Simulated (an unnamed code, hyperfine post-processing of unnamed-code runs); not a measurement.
# From spin density to shift: 29Si in Ca2CoSi2O7

A spin-polarised calculation (DFT, PBEsol+U, plane-wave PAW, default files (PAW set soft_2), collinear spin, scalar-relativistic; the unnamed code) with all Co moments parallel (S = 1.5 each) puts a spin density ρ↑ − ρ↓ of 0.0664 e/Å³, counted along the moments, at one Si nucleus (2 Co through links of 116° (2)). Take g = 2, spin-only moments and Θ = 0 K (a pure Curie law); γ/2π of 29Si is -8.4655 MHz/T.

**Task.** Find the contact field, the hyperfine constant and the contact shift at 330 K and 290 K, supposing that the crystal is a paramagnet with these local moments at both.

1. A spin density ρ_s carries a moment density μB ρ_s, and the contact field is B_c = (2μ₀/3) μB ρ_s. For 1 e/Å³ that is 7.769 T, so B_c = 0.5159 T.

2. With H = A S·I summed over the ions, A = γB_c/(2πS) = -8.4655 × 0.5159 / 1.5 = -2.91 MHz.

3. In a field B0 the paramagnet reaches only a fraction of saturation, M/M_sat = g μB (S + 1) B0 / [3 k_B (T − Θ)]. At 330 K this is 3.3925e-03 per tesla, or 2.39 % at 7.05 T.

4. The shift is that fraction of B_c over B0, so B0 drops out: δ = 0.5159 × 3.3925e-03 × 10⁶ = 1750 ppm at 330 K.

5. At 290 K it scales by (330 − Θ)/(290 − Θ) = 1.138, to 1990 ppm.

6. The sign says that the spin at the nucleus is parallel to the Co moments, as where half-filled orbitals delocalise onto the site. Over this level and the 2 others of the session's ladder with the same moment and an open gap (any hybrids aside), the field runs from 0.382 to 0.516 T. Spin flips in this cell gave a rough Θ of -32 K, not relied on, which would scale the first shift by 0.91. Orbital and pseudocontact parts are not included.

The run (unnamed code, SCF and fields at the nuclei, PBEsol+U, spin-polarised, Ca2CoSi2O7, 24 atoms, k-mesh 3×3×4, cutoff 420 eV) took 50 s on 4 threads of Intel Xeon at 2.80GHz (Skylake/Cascade Lake), shared host.

[Hosts, paths, dates, database ids (printed as entryN), source tags and the programs' standing remarks are cut or masked in the printed files.]
